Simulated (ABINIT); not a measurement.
## GaN (P6_3mc): G0W0 with and without spin-orbit coupling

Aim: spinor G0W0 for GaN (P6_3mc) beside the scalar-relativistic result.

Calculated with ABINIT 10.8.3; PBE and many-body steps on it, plane waves.

The database entry behind the starting cell differs from later determinations by our own check (about 0.3 % short, ideal inner coordinate), so it need not match the best structure at ambient conditions.

## (1) Starting point

It takes space group P6_3mc (No. 186, hexagonal). Conventional cell: a = 3.180 Å, b = 3.180 Å, c = 5.166 Å, α = 90.00°, β = 90.00°, γ = 120.00°. Nearest to Ga lie 4 N at 1.94 to 1.95 Å. Nearest to N lie 4 Ga at 1.94 to 1.95 Å. Farther neighbours and most contacts between anions are not listed.

The cell and positions come from the Crystallography Open Database and are kept as given unless a step says otherwise.

## (2) Empty states on the mesh, 3×3×2 mesh, 72 bands

This step: ABINIT 10.8.3; DFT, PBE, plane waves, norm-conserving pseudopotentials.

The sums over transitions need many empty states on a uniform mesh; this step solves for them.

run.abi reads:

```
acell 3*1.0 Angstrom
rprim 
  3.179999999980 0.000000000005 0.000000000000
  -1.589999999994 2.753960784015 0.000000000000
  0.000000000000 0.000000000000 5.166000000000
ntypat 2
znucl 31 7
natom 4
typat 1 1 2 2
xred 
  0.333333333333 0.666666666667 0.000000000000
  0.666666666667 0.333333333333 0.500000000000
  0.333333333333 0.666666666667 0.375000000000
  0.666666666667 0.333333333333 0.875000000000
pp_dirpath "pseudos"
pseudos "Ga.upf, N.upf"
ecut 45
ngkpt 3 3 2
nshiftk 1
shiftk 0 0 0
kptopt 1
chksymbreak 0
iscf -2
irdden 1
istwfk *1
nband 72
nbdbuf 6
tolwfr 1e-09
nstep 60
prtvol 0
indata_prefix "in"
outdata_prefix "out"
tmpdata_prefix "tmp"
```

The run is started by

```console
$ OMP_NUM_THREADS=1 mpirun -n 4 abinit run.abi > log
```

Numbers of over 12 decimals in the logs are rounded to 6 here.

The log of the run:

```text
.Version 10.8.3 of ABINIT. v10.8.2 released Aug 2026.

 Symmetries : space group P6_3 m c (#186); Bravais hP (primitive hexag.)
[... echo of the input left out ...]
== DATASET  1 ==================================================================
-   mpi_nproc: 4, omp_nthreads: 1 (-1 if OMP is not activated)

--- !DatasetInfo
iteration_state: {dtset: 1, }
dimensions: {natom: 4, nkpt: 6, mband: 72, nsppol: 1, nspinor: 1, nspden: 1, mpw: 4419, }
cutoff_energies: {ecut:  45.0, pawecutdg:  -1.0, }
[...]
1.67783    1.68342    1.78998    1.79694    1.93551    1.99602    1.99602    2.03945
   2.09637    2.09755    2.09755    2.14582    2.14582    2.16077    2.27253    2.27949
 prteigrs : prtvol=0 or 1, do not print more k-points.

== END DATASET(S) ==============================================================
================================================================================

 -outvars: echo values of variables after computation  --------
            nband          72
             nkpt           6
          spgroup         186
 [... the other variables as echoed above ...]

 Calculation completed.
```

Elapsed: 16 s, on 4 MPI ranks of Arm Neoverse V1, shared host; peak memory 0.29 GiB.

This step gave:

| Quantity | Value |
| --- | --- |
| gap | 1.995 eV |
| k of the valence top | 0, 0, 0 |
| k of the conduction bottom | 0, 0, 0 |
| least direct gap | 1.995 eV |
| k points computed | 6 |
| lowest point of the top converged band, above the valence top | 43.64 eV |

On this mesh the gap is 1.995 eV.

The density comes from a self-consistent run that is not shown.

## (3) Screening, 3×3×2 mesh, 66 bands, screening to 119.7 eV

The RPA dielectric matrix is built and inverted for each q.

This step: RPA screening on PBE, plane waves, norm-conserving pseudopotentials.

run.abi: that of step 2 with these lines changed.

```diff
@@ -22,10 +22,11 @@
 chksymbreak 0
-iscf -2
-irdden 1
 istwfk *1
-nband 72
-nbdbuf 6
-tolwfr 1e-09
-nstep 60
-prtvol 0
+occopt 1
+irdwfk 1
+optdriver 3
+nband 66
+ecuteps 4.4
+inclvkb 0
+awtr 1
+symchi 1
 indata_prefix "in"
```

The log of the run:

```text
.Version 10.8.3 of ABINIT. v10.8.2 released Aug 2026.

 Symmetries : space group P6_3 m c (#186); Bravais hP (primitive hexag.)
[... echo of the input left out ...]
== DATASET  1 ==================================================================
-   mpi_nproc: 4, omp_nthreads: 1 (-1 if OMP is not activated)

--- !DatasetInfo
iteration_state: {dtset: 1, }
dimensions: {natom: 4, nkpt: 6, mband: 66, nsppol: 1, nspinor: 1, nspden: 1, mpw: 4419, }
cutoff_energies: {ecut:  45.0, pawecutdg:  -1.0, }
electrons: {nelect:   5.20000000E+01, charge:   0.00000000E+00, occopt:   1.00000000E+00, tsmear:   1.00000000E-02, }

 SCREENING: Calculation of the susceptibility and dielectric matrices

 Based on a program developped by R.W. Godby, V. Olevano, G. Onida, and L. Reining.
 Incorporated in ABINIT by V. Olevano, G.-M. Rignanese, and M. Torrent.
.Using double precision arithmetic ; gwpc =  8

[... cell and pseudopotentials left out ...]
--------------------------------------------------------------------------------

 ==== K-mesh for the wavefunctions ====
 Number of points in the irreducible wedge :     6
[... list of points left out ...]
 Together with 12 symmetry operations and time-reversal symmetry
 yields    18 points in the full Brillouin Zone.

 ==== Q-mesh for the screening function ====
 Number of points in the irreducible wedge :     6
[... list of points left out ...]
 Together with 12 symmetry operations and time-reversal symmetry
 yields    18 points in the full Brillouin Zone.

 setmesh: FFT mesh size selected  =    24x   24x   40
          total number of points  =        23040

 vcoul_init : cutoff-mode = AUXILIARY_FUNCTION
 q-points for optical limit:   1
     1)      0.000010    0.000020    0.000030

- screening: taking advantage of time-reversal symmetry
- Maximum band index for partially occupied states nbvw = 26
- Remaining bands to be divided among processors   nbcw = 40
- Number of bands treated by each node ~10

 Number of electrons calculated from density =   52.0000; Expected =   52.0000
 average of density, n =  0.170321
 r_s =    1.1191
 omega_plasma =   39.8097 [eV]

 calculating chi0 at frequencies [eV] :
  1    0.000000E+00    0.000000E+00
  2    0.000000E+00    3.980974E+01

--------------------------------------------------------------------------------
  q-point number  1        q = ( 0.000000, 0.000000, 0.000000) [r.l.u.]
--------------------------------------------------------------------------------
[... chi0 elements left out ...]
 For q-point:  0.000010 0.000020 0.000030
  dielectric constant =  15.3044
  dielectric constant without local fields =  16.3588

  Average fulfillment of the sum rule on Im[epsilon] for q-point    1 :     25.40  [%]
[... wings left out ...]
  q-point number  2        q = ( 0.333333, 0.000000, 0.000000) [r.l.u.]
--------------------------------------------------------------------------------
[... chi0 elements left out ...]
  Average fulfillment of the sum rule on Im[epsilon] for q-point    2 :     29.30  [%]

 [... 4 further q-points ...]
```

Elapsed: 8.3 s, on 4 MPI ranks; peak memory 0.61 GiB.

Numbers from this step:

- ε∞ with local fields, on this mesh, along the program's q direction: 15.30
- the same without local fields: 16.36
- plasma frequency: 39.81 eV
- plane waves in the screening matrix: 135

Local fields lower ε∞ by 6 %. On a Γ-centred mesh this coarse the value itself is usually too large, while a short band sum pulls it down.

## (4) Scalar-relativistic

The self-energy is evaluated for the states that the input lists, and the levels follow from it, in one-shot runs by the linearised quasiparticle equation.

This step: G0W0 on PBE, plane waves, norm-conserving pseudopotentials.

run.abi: that of step 3 with these lines changed.

```diff
@@ -25,8 +25,15 @@
 irdwfk 1
-optdriver 3
+optdriver 4
 nband 66
+gwcalctyp 0
+ecutsigx 45
+symsigma 1
+nkptgw 1
+kptgw 
+  0.0000000000 0.0000000000 0.0000000000
+bdgw 
+  25 28
 ecuteps 4.4
-inclvkb 0
-awtr 1
-symchi 1
+irdscr 1
+ppmodel 1
 indata_prefix "in"
```

The log of the run:

```text
.Version 10.8.3 of ABINIT. v10.8.2 released Aug 2026.

 Symmetries : space group P6_3 m c (#186); Bravais hP (primitive hexag.)
[... echo of the input left out ...]
== DATASET  1 ==================================================================
-   mpi_nproc: 4, omp_nthreads: 1 (-1 if OMP is not activated)

--- !DatasetInfo
iteration_state: {dtset: 1, }
dimensions: {natom: 4, nkpt: 6, mband: 66, nsppol: 1, nspinor: 1, nspden: 1, mpw: 4419, }
cutoff_energies: {ecut:  45.0, pawecutdg:  -1.0, }
electrons: {nelect:   5.20000000E+01, charge:   0.00000000E+00, occopt:   1.00000000E+00, tsmear:   1.00000000E-02, }

 SIGMA: Calculation of the GW corrections

 Based on a program developped by R.W. Godby, V. Olevano, G. Onida, and L. Reining.
 Incorporated in ABINIT by V. Olevano, G.-M. Rignanese, and M. Torrent.
.Using double precision arithmetic ; gwpc =  8

[... cell and pseudopotentials left out ...]
--------------------------------------------------------------------------------

 ==== K-mesh for the wavefunctions ====
 Number of points in the irreducible wedge :     6
[... list of points left out ...]
 Together with 12 symmetry operations and time-reversal symmetry
 yields    18 points in the full Brillouin Zone.

 ==== Q-mesh for screening function ====
 Number of points in the irreducible wedge :     6
[... list of points left out ...]
 Together with 12 symmetry operations and time-reversal symmetry
 yields    18 points in the full Brillouin Zone.

 vcoul_init : cutoff-mode = AUXILIARY_FUNCTION
 q-points for optical limit:   1
     1)      0.000010    0.000020    0.000030
 setmesh: FFT mesh size selected  =    32x   32x   60
          total number of points  =        61440

 Number of electrons calculated from density =   52.0000; Expected =   52.0000
 average of density, n =  0.170321
 r_s =    1.1191
 omega_plasma =   39.8097 [eV]

 === KS Band Gaps ===
  >>>> For spin  1
   Minimum direct gap =   1.9947 [eV], located at k-point      :   0.0000  0.0000  0.0000
   Fundamental gap    =   1.9947 [eV], Top of valence bands at :   0.0000  0.0000  0.0000
                                       Bottom of conduction at :   0.0000  0.0000  0.0000
 SIGMA fundamental parameters:
 PLASMON POLE MODEL  1
 number of plane-waves for SigmaX                 4367
 number of plane-waves for SigmaC and W            135
 number of plane-waves for wavefunctions          4367
 number of bands                                    66
 number of independent spin polarizations            1
 number of spinorial components                      1
 number of k-points in IBZ                           6
 number of q-points in IBZ                           6
 number of symmetry operations                      12
 number of k-points in BZ                           18
 number of q-points in BZ                           18
 number of frequencies for dSigma/dE                 9
 frequency step for dSigma/dE [eV]                0.25
 number of omega for Sigma on real axis              0
 max omega for Sigma on real axis  [eV]           0.00
 zcut for avoiding poles [eV]                     0.10

 EPSILON^-1 parameters (SCR file):
 dimension of the eps^-1 matrix on file            135
 dimension of the eps^-1 matrix used               135
 number of plane-waves for wavefunctions          4367
 number of bands                                    66
 number of q-points in IBZ                           6
 number of frequencies                               2
 number of real frequencies                          1
 number of imag frequencies                          1

 matrix elements of self-energy operator (all in [eV])

 Perturbative Calculation

--- !SelfEnergy_ee
iteration_state: {dtset: 1, }
kpoint     : [   0.000,    0.000,    0.000, ]
spin       : 1
KS_gap     :    1.995
QP_gap     :    2.593
Delta_QP_KS:    0.598
data: !SigmaeeData |
     Band     E0 <VxcDFT>   SigX SigC(E0)      Z dSigC/dE  Sig(E)    E-E0       E
       25   7.035 -19.170 -22.692   3.899   0.800  -0.250 -18.869   0.302   7.336
       26   7.035 -19.170 -22.692   3.899   0.800  -0.250 -18.869   0.302   7.336
       27   9.029 -14.201  -9.579  -3.531   0.825  -0.212 -13.301   0.900   9.929
       28  11.364 -13.971  -8.636  -4.034   0.834  -0.199 -12.886   1.086  12.450

== END DATASET(S) ==============================================================
================================================================================

 -outvars: echo values of variables after computation  --------
           etotal      0.0000000000E+00
            nband          66
             nkpt           6
          spgroup         186
 [... the other variables as echoed above ...]

 Calculation completed.
```

Run time: 3.4 s. Hardware: 4 MPI ranks; peak memory 0.56 GiB; 13 s of CPU time.

This step gave:

```
G0W0 gap on the points computed              : 2.593 eV
starting gap on the mesh                     : 1.995 eV
k of the valence top                         : 0, 0, 0
k of the conduction bottom                   : 0, 0, 0
Z at the valence top                         : 0.8
Z at the conduction bottom                   : 0.825
least direct G0W0 gap on the computed points : 2.593 eV
```

The gap on the mesh goes from 1.99 eV to 2.59 eV, a correction of +0.60 eV.

## (5) Empty states on the mesh, 3×3×2 mesh, 144 bands

This step: DFT, PBE with spin-orbit coupling, plane waves, norm-conserving pseudopotentials.

run.abi: that of step 4 with these lines changed.

```diff
@@ -17,2 +17,3 @@
 ecut 45
+nspinor 2
 ngkpt 3 3 2
@@ -22,18 +23,10 @@
 chksymbreak 0
+iscf -2
+irdden 1
 istwfk *1
-occopt 1
-irdwfk 1
-optdriver 4
-nband 66
-gwcalctyp 0
-ecutsigx 45
-symsigma 1
-nkptgw 1
-kptgw 
-  0.0000000000 0.0000000000 0.0000000000
-bdgw 
-  25 28
-ecuteps 4.4
-irdscr 1
-ppmodel 1
+nband 144
+nbdbuf 12
+tolwfr 1e-09
+nstep 60
+prtvol 0
 indata_prefix "in"
```

The log of the run:

```text
.Version 10.8.3 of ABINIT. v10.8.2 released Aug 2026.

 Symmetries : space group P6_3 m c (#186); Bravais hP (primitive hexag.)
[... echo of the input left out ...]
== DATASET  1 ==================================================================
-   mpi_nproc: 4, omp_nthreads: 1 (-1 if OMP is not activated)

--- !DatasetInfo
iteration_state: {dtset: 1, }
dimensions: {natom: 4, nkpt: 6, mband: 144, nsppol: 1, nspinor: 2, nspden: 1, mpw: 4419, }
cutoff_energies: {ecut:  45.0, pawecutdg:  -1.0, }
[...]
2.09631    2.09631    2.09724    2.09724    2.09806    2.09806    2.14564    2.14564
   2.14598    2.14598    2.16076    2.16076    2.27196    2.27236    2.27356    2.27598
 prteigrs : prtvol=0 or 1, do not print more k-points.

== END DATASET(S) ==============================================================
================================================================================

 -outvars: echo values of variables after computation  --------
            nband         144
             nkpt           6
          spgroup         186
 [... the other variables as echoed above ...]

 Calculation completed.
```

Wall time 94 s (4 MPI ranks); peak memory 0.43 GiB; 6.3 min of CPU time.

Numbers from this step:

```
gap                                                           : 1.992 eV
k of the valence top                                          : 0, 0, 0
k of the conduction bottom                                    : 0, 0, 0
least direct gap                                              : 1.992 eV
k points computed                                             : 6
lowest point of the top converged band, above the valence top : 43.64 eV
```

On this mesh the gap is 1.992 eV.

The density comes from a self-consistent run that is not shown, made with spin-orbit coupling and fully relativistic files.

## (6) Screening, 3×3×2 mesh, 132 bands, screening to 119.7 eV

This step: RPA screening on PBE with spin-orbit coupling, plane waves, norm-conserving pseudopotentials.

run.abi: that of step 5 with these lines changed.

```diff
@@ -23,10 +23,11 @@
 chksymbreak 0
-iscf -2
-irdden 1
 istwfk *1
-nband 144
-nbdbuf 12
-tolwfr 1e-09
-nstep 60
-prtvol 0
+occopt 1
+irdwfk 1
+optdriver 3
+nband 132
+ecuteps 4.4
+inclvkb 0
+awtr 1
+symchi 1
 indata_prefix "in"
```

The log of the run:

```text
.Version 10.8.3 of ABINIT. v10.8.2 released Aug 2026.

 Symmetries : space group P6_3 m c (#186); Bravais hP (primitive hexag.)
[... echo of the input left out ...]
== DATASET  1 ==================================================================
-   mpi_nproc: 4, omp_nthreads: 1 (-1 if OMP is not activated)

--- !DatasetInfo
iteration_state: {dtset: 1, }
dimensions: {natom: 4, nkpt: 6, mband: 132, nsppol: 1, nspinor: 2, nspden: 1, mpw: 4419, }
cutoff_energies: {ecut:  45.0, pawecutdg:  -1.0, }
electrons: {nelect:   5.20000000E+01, charge:   0.00000000E+00, occopt:   1.00000000E+00, tsmear:   1.00000000E-02, }

 SCREENING: Calculation of the susceptibility and dielectric matrices

 Based on a program developped by R.W. Godby, V. Olevano, G. Onida, and L. Reining.
 Incorporated in ABINIT by V. Olevano, G.-M. Rignanese, and M. Torrent.
.Using double precision arithmetic ; gwpc =  8

[... cell and pseudopotentials left out ...]
--------------------------------------------------------------------------------

 ==== K-mesh for the wavefunctions ====
 Number of points in the irreducible wedge :     6
[... list of points left out ...]
 Together with 12 symmetry operations and time-reversal symmetry
 yields    18 points in the full Brillouin Zone.

 ==== Q-mesh for the screening function ====
 Number of points in the irreducible wedge :     6
[... list of points left out ...]
 Together with 12 symmetry operations and time-reversal symmetry
 yields    18 points in the full Brillouin Zone.

 setmesh: FFT mesh size selected  =    24x   24x   40
          total number of points  =        23040

 vcoul_init : cutoff-mode = AUXILIARY_FUNCTION
 q-points for optical limit:   1
     1)      0.000010    0.000020    0.000030

- screening: taking advantage of time-reversal symmetry
- Maximum band index for partially occupied states nbvw = 52
- Remaining bands to be divided among processors   nbcw = 80
- Number of bands treated by each node ~20

 Number of electrons calculated from density =   52.0000; Expected =   52.0000
 average of density, n =  0.170321
 r_s =    1.1191
 omega_plasma =   39.8097 [eV]

 calculating chi0 at frequencies [eV] :
  1    0.000000E+00    0.000000E+00
  2    0.000000E+00    3.980974E+01

--------------------------------------------------------------------------------
  q-point number  1        q = ( 0.000000, 0.000000, 0.000000) [r.l.u.]
--------------------------------------------------------------------------------
[... chi0 elements left out ...]
 For q-point:  0.000010 0.000020 0.000030
  dielectric constant =  15.3015
  dielectric constant without local fields =  16.3554

  Average fulfillment of the sum rule on Im[epsilon] for q-point    1 :     25.40  [%]
[... wings left out ...]
  q-point number  2        q = ( 0.333333, 0.000000, 0.000000) [r.l.u.]
--------------------------------------------------------------------------------
[... chi0 elements left out ...]
  Average fulfillment of the sum rule on Im[epsilon] for q-point    2 :     29.31  [%]

 [... 4 further q-points ...]
```

Wall time 62 s (4 MPI ranks); peak memory 1.7 GiB.

This step gave:

* ε∞ with local fields, on this mesh, along the program's q direction: 15.30
* the same without local fields: 16.36
* plasma frequency: 39.81 eV
* plane waves in the screening matrix: 135

(Part 1 of 2 ends here.)

[Paths, hosts, dates, memory and timing lines, banners, echoed tables and standing remarks are left out of the program output.]

[Logs are printed without paths, hosts, clocks, repeated set-up lines and the standing remarks that a program may print on its own settings, such as how far it seeks lower states.]

[Runs of the session that timed out or met a known fault of the program may be left out.]

[Hosts, paths, dates, database ids (printed as entryN), source tags and the programs' standing remarks are cut or masked in the printed files.]

[G0W0 gaps are taken among the corrected bands and points alone; a level outside them can change the order at an edge.]

[Where the unnamed code stands beside ABINIT at settings called matched, ABINIT's density can come from a denser mesh and the files from another edition; pairs whose starting gaps differed by over 0.03 eV were left out, so agreement reads better than it is.]
